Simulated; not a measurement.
# The antisite Mg_Sc in MgSc2S4 (Fd-3m) at charge −1, part 2 of 2

One charge state (−1) of a antisite in MgSc2S4 (Fd-3m), run in a cell of 56 host atoms with 1 Sc taken out and 1 Mg put in.

Plane-wave PAW DFT, PBEsol; relaxation and single points of a defect supercell at fixed charge in a uniform background.

So far: Starting point; Relaxation, PBEsol.

### Step 3. Levels and charges at this geometry

Level of this step: plane-wave PAW DFT, PBEsol; single point of a charged defect supercell on the structure relaxed with PBEsol.

This run also reports how far each state near the gap is spread.

Contents of qm1.point/input.yaml:

```yaml
crystal:
  checkpoint: "../qm1.relax_smeared.run"
  host: checkpoint
total_charge: -1
basis:
  ecutwfc: 420
  xc_grid: 2
hamiltonian:
  xc: pbesol
kpoints:
  mp_grid: { grid: [1, 1, 1] }
scf:
  occupations: { method: fermi_dirac, width: 0.01 }
  max_iter: 100
output:
  forces: true
  eigenvalues: true
  charged_corrections:
    epsilon: 6.61
    static_epsilon: 15.67
    defect_position: [0.625, 0.375, 0.375]
  eigenstates: { localisation: true }
  populations: true
  band_densities: [{ bands: [v1, v1] }, { bands: [c1, c1] }]
  write_density: true
  write_potential: true
  volumetric_format: npy
checkpoint:
  read: "../qm1.relax_smeared.run"
  write: "../qm1.point.run"
  compress: false
  write_wavefunctions: false
  write_every: 100000
```

Launch:

```
$ dft run input.yaml --threads 4 --pin off --max-ram 7536MiB --backend cpu --events-out ev --progress --plain --runs-dir out
```

Numbers of over 12 decimals in the logs are rounded to 6 here.

The log of the run:

```text
[...]
crystal.checkpoint: the structure is that of <dir>, a `relax` run, at its step 5: its result, under pbesol at a charge of -1 e; 56 atoms read, 0 with a starting moment; crystal.structure_sha256 for this input is
[...]
Crystal: 56 atoms, lattice volume = 1184.527 Å³
Basis set: ecut = 420 eV, 23031 PW (Γ), exchange–correlation on 144×144×144 points (8 copies of the dense FFT grid, shifted against one another)
Bands: 280, of which v1, the nominal top of the filled ones, is band 224 counted from 1 (223 counted from 0)
Symmetry: 1 space group operations
[...]
k-points: 1
[...]
SCF iter   1: F=—  HF=-77288.055512 eV  |F-HF|=—  |Δ(HF+E_count)|=         —  Δρ=8.75e-7  dr2=1.46e-8  ethr=1.03e-11  ⟨swp⟩=4.0  Hψ=692  notcnv=0
[...]
SCF iter   2: F=-77288.055512 eV  HF=-77288.055512 eV  |F-HF|=3.52e-9  |Δ(HF+E_count)|=   4.34e-9  Δρ=5.56e-7  dr2=6.92e-9  ethr=3.27e-12  ⟨swp⟩=7.0  Hψ=1381  notcnv=0
SCF 1 converged in 2 iterations: F = -77288.055512 eV  dr2 = 6.92e-9
[...]
SCF converged after 2 iterations
Free energy (F): -77288.055512 eV
[...]
Internal energy: -77288.055512 eV  (E = F + TS)
E sigma→0 (E₀):  -77288.055512 eV
Fermi energy:    6.593637 eV
[...]
--- Forces (eV/Å), atoms counted from 1 ---
  atom   1  Mg     0.00159453    -0.00166786    -0.00433083
  atom   2  Mg    -0.00061256    -0.00217647    -0.00217284
  [... 8 atoms left out ...]
  atom  11  Sc     0.00049562    -0.00179537    -0.00142938
  [... 1 atom left out ...]
  atom  13  Sc    -0.00078680     0.00157922     0.00002629
  [... 4 atoms left out ...]
  atom  18  Sc    -0.00194701     0.00068566     0.00082493
  [... 4 atoms left out ...]
  atom  23  Mg    -0.00145696     0.00144321     0.00040819
  [... 7 atoms left out ...]
  atom  31  S      0.00064632     0.00270389     0.00060545
  [... 8 atoms left out ...]
  atom  40  S      0.00089271    -0.00229057    -0.00192546
  atom  41  S     -0.00173845    -0.00000412    -0.00135996
  [... 5 atoms left out ...]
  atom  47  S     -0.00100319     0.00174519     0.00045769
  [... 3 atoms left out ...]
  atom  51  S     -0.00179899     0.00166488     0.00032781
  [... 3 atoms left out ...]
  atom  55  S      0.00149403    -0.00093067     0.00173169
  [... 1 atom left out ...]
  max |Σ_I F_I| component: 8.76e-6 eV/Å
--- Charged-cell corrections in eV (Makov–Payne, q = -1.000 e, ε = 6.610 of the electrons, 15.670 with the ions) ---
[...]
E_corr1          = +0.292086  (monopole, q²α_M/2εL)
  F Makov-Payne    = n/a  (the rows are of the electrons' constant alone; dft place-levels tells what screens the charge)
[...]
--- Band table (eV) ---
[...]
--- Löwdin populations: 56 sites ---
  site symbol       q [e]
     0     Mg      8.5476
     1     Mg      8.5491
  [... 8 atoms left out ...]
    10     Sc     10.1815
  [... 1 atom left out ...]
    12     Sc     10.1814
  [... 4 atoms left out ...]
    17     Sc     10.1813
  [... 4 atoms left out ...]
    22     Mg      8.5433
  [... 7 atoms left out ...]
    30      S      6.8623
  [... 8 atoms left out ...]
    39      S      6.8621
    40      S      6.8622
  [... 5 atoms left out ...]
    46      S      6.8621
  [... 3 atoms left out ...]
    50      S      6.8621
  [... 3 atoms left out ...]
    54      S      6.8624
  [... 1 atom left out ...]
  spilling = 0.005208 (of n_electrons = 448.000000)
--- Band densities, each state counted as filled ---
  window                                       electrons  max residual (eV)  cut levels
  bands: [v1, v1]                               2.000000             2.7e-9           1
  bands: [c1, c1]                               2.000000             1.2e-5           0
```

Wall time 6.6 s (4 threads of Arm Neoverse V2, shared host); peak memory 1.2 GiB; 24 s of CPU time.

States next to the filling edge at the first k-point, on the run's own zero (eigenstates.tsv). The participation number counts the atoms that a state is spread over, of 56; bands count from 0.

| spin | band | energy (eV) | occupation | participation | largest share on | share |
| --- | --- | --- | --- | --- | --- | --- |
| both | 218 | 5.274 | 2.00 | 26.7 | S25 | 0.06 |
| both | 219 | 5.285 | 2.00 | 26.5 | S37 | 0.07 |
| both | 220 | 5.285 | 2.00 | 26.5 | S30 | 0.07 |
| both | 221 | 5.846 | 2.00 | 36.0 | S31 | 0.03 |
| both | 222 | 5.855 | 2.00 | 36.4 | S40 | 0.04 |
| both | 223 | 5.855 | 2.00 | 36.4 | S55 | 0.03 |
| both | 224 | 7.323 | 0.00 | 37.0 | Sc10 | 0.04 |
| both | 225 | 7.508 | 0.00 | 27.5 | Sc21 | 0.07 |
| both | 226 | 7.509 | 0.00 | 27.5 | Sc14 | 0.06 |
| both | 227 | 7.896 | 0.00 | 20.5 | Sc17 | 0.09 |
| both | 228 | 7.896 | 0.00 | 20.5 | Sc14 | 0.10 |

Under PBEsol at the zone centre alone, the highest filled state is spread over 36 of 56 atoms, and the lowest empty one, 1.47 eV above it, is spread over 37 of 56 atoms.

Löwdin populations of the atoms near the centre, and their excess over far atoms of the same element, which can also hold differences between inequivalent host sites (the log counts sites from 0):

| atom | distance from the centre (Å) | electrons | excess |
| --- | --- | --- | --- |
| Mg23 | 0.01 | 8.543 | -0.004 |
| S41 | 2.59 | 6.862 | 0.137 |
| S55 | 2.60 | 6.862 | 0.137 |
| S51 | 2.60 | 6.862 | 0.136 |
| S40 | 2.60 | 6.862 | 0.136 |
| S47 | 2.60 | 6.862 | 0.136 |
| S31 | 2.60 | 6.862 | 0.137 |
| Sc13 | 3.70 | 10.181 | 0.001 |

Smooth density of the highest filled band in the ac plane at fractional y = 0.375, through the centre, with atoms of Sc and Mg and S within 0.45 Å of it.

Ten even steps from '0' (0.00 × 1e-2 Å⁻³) to '9' (1.62 × 1e-2 Å⁻³), each cell a mean:
```
000000000012210000000000125531
000000001235531000000000247973
100000002421541000000001351353
000000013664431000000001364332
000000002587410000000000234310
000010000133100000000000011100
001243200000000001222100000000
012358520000000124565200000000
124218730000000267235310000000
125545410000100379423200000000
012332100000000136532000000000
000110000011100001210000000000
000000000135531000000000012210
000000001358962000000001135541
000000001441353100000002421552
000000001464231000000003674541
000000001244210000000001588520
000000000011000000010000133210
001121000000000001233100000000
023454200000000012368520000000
256235310000000024128731011000
269313210000000126646520000000
136632100000000013442100000000
012210000000000001110000001100
```
Columns run along a (10.6 Å), rows up along c (10.6 Å). Atoms in or near the plane, at fractional coordinates: Sc at (0.38, 0.62), Sc at (0.87, 0.13), Sc at (0.13, 0.87), Mg at (0.63, 0.37), S at (0.37, 0.87), S at (0.87, 0.37), S at (0.38, 0.38), S at (0.88, 0.88), S at (0.13, 0.63), S at (0.63, 0.13), S at (0.12, 0.12), S at (0.62, 0.62).

Smooth density of the lowest empty band in the ac plane at fractional y = 0.375, through the centre, with atoms of Sc and Mg and S within 0.45 Å of it.

Ten steps, logarithmic in the rise over the least value, from '0' (0.00 × 1e-2 Å⁻³) to '9' (3.29 × 1e-2 Å⁻³), each cell a mean:
```
122124432001333332100001232100
136765433212333322110000123210
127997222322322111111111111232
346897301222100000111222332133
345444310023321000012233332012
233301111002332100012333331001
123320011221343210012233321000
001332002476553221011222221100
111113210489841112100011111111
233312333479962000121000001122
333201233543553100122100001123
333200122331122100011100000123
332200001221000000011111000123
222110000121000000001111210122
111111000001121000000111220101
000111111110222111000000111100
000012222210011111100000001211
100022333210000111100001100222
210023333221000012210012330343
332033332211000002210013577654
233123222111110000111001599842
012221000011111111102223478851
001232100001222222101123443542
100123210001233332100012331011
```
Columns run along a (10.6 Å), rows up along c (10.6 Å). Atoms in or near the plane, at fractional coordinates: Sc at (0.38, 0.62), Sc at (0.87, 0.13), Sc at (0.13, 0.87), Mg at (0.63, 0.37), S at (0.37, 0.87), S at (0.87, 0.37), S at (0.38, 0.38), S at (0.88, 0.88), S at (0.13, 0.63), S at (0.63, 0.13), S at (0.12, 0.12), S at (0.62, 0.62).

Valence density in the ac plane at fractional y = 0.375, through the centre, with atoms of Sc and Mg and S within 0.45 Å of it. It is the smooth field of the valence electrons, not physical close to the nuclei.

Ten steps, logarithmic in the rise over the least value, from '_' (0 e/Å³) to '@' (19 e/Å³), each cell a mean:
```
......::::....__....::::::....________________....::----::..
..::==****==::..::--------::..________________..::----==--::
::--**####**--::--==----==--::________________..----::--==--
..--++####**--::--==--------::________________..--==------::
....--====--....::----==--::..________________..::------::..
____..::::..........::::::..____________________..........__
__..::----::::......::::::..__....::::::::..________________
..::--==------::..::++**++--....::--------::..______________
..::----::----::::==######++::::--==::--==::..______________
..::--==--==--::..==**####==::::--==------::..______________
__..::----::::....::==++==::....::--------..________________
____........______..::::::........::::::....________________
________________..::------::....__........______..::::::....
________________..----====--::....::++++--__....--------::..
..______________::----::--==--....**@@@@**....::----::----::
________________..--==------::....++%%%%++....::----------::
________________..::------::..____..----..__..::----==--::..
__________________..........______..........__....::::::..__
__....::::....__________________..::::--::........::--::..__
..::--------::..______________..::--====----::..--++**++--..
::--==------::..______________..::----::----::::++######++::
::--==------::..______________..::------==--::::==**##**==::
..::--------::..________________..::------::....::--==--::..
....::::::::..____________________..........____....::......
```
Columns run along a (10.6 Å), rows up along c (10.6 Å). Atoms in or near the plane, at fractional coordinates: Sc at (0.38, 0.62), Sc at (0.87, 0.13), Sc at (0.13, 0.87), Mg at (0.63, 0.37), S at (0.37, 0.87), S at (0.87, 0.37), S at (0.38, 0.38), S at (0.88, 0.88), S at (0.13, 0.63), S at (0.63, 0.13), S at (0.12, 0.12), S at (0.62, 0.62).

From the caveats of place-levels on the PBEsol run of this state at the zone centre alone, each cut to its opening words:

- charge −1: it parts from the run at its places by a charge that spreads by about 4.8 Å along one vector (1.8 Å or more is wide), by its potential at epsilon 6.61, taken [...]
- charge −1: its only k-point is the zone centre, where a defect's energies can be off by tenths of an eV or more

### Step 4. Summary of results

- charge: −1
- total moment: none, the run has no spin polarisation
- energy gained in the first finished relaxation of this state as set up: 0.63 eV, from the randomly displaced start
- largest displacement from the ideal sites: 0.04 Å
- neighbours of Mg23: S 2.60, S 2.60, S 2.60, S 2.60, S 2.60, S 2.60 Å
- move of Mg23 off its site: 0.00 Å
- highest filled state at the first k-point: spread over 36 of 56 atoms
- lowest empty state at the first k-point: 1.47 eV above it, spread over 37 of 56 atoms

**Reading.** At charge −1 the cell relaxes by 0.63 eV from its start (a figure that depends in part on that start) in its first finished relaxation; after the last one (PBEsol) atoms stand up to 0.04 Å from the ideal sites; at the first k-point the highest filled state is spread over 36 of 56 atoms and the lowest empty one lies 1.47 eV above it. place-levels (PBEsol) holds charge −1 at 0 μB. The energy fell by 0.631 eV from the randomly displaced start; against the sites as typed, Sc13 ends farthest off, by 0.04 Å, once the mean shift is taken out. Against a neutral run at the same places, place-levels reads the difference in charge as wide (4.80 Å where it is widest against the cell, wide from 1.83 Å); the carrier so read can be that of either run. What this leaves open: sampling at the zone centre alone can move energies of charged and open-shell states by tenths of an eV or more in cells of this size; PBEsol makes the gap too small and tends to spread out bound carriers.

[Logs are printed without paths, hosts, clocks, repeated set-up lines and the standing remarks that a program may print on its own settings, such as how far it seeks lower states.]

[Hosts, paths, dates, database ids (printed as entryN), source tags and the programs' standing remarks are cut or masked in the printed files.]

[A defect's name tells the site on which it was built; relaxed atoms can leave that site.]

[For some hosts the program warned that the k-mesh of the response run may be too coarse for force constants and the static dielectric constant; such warnings are not shown here.]
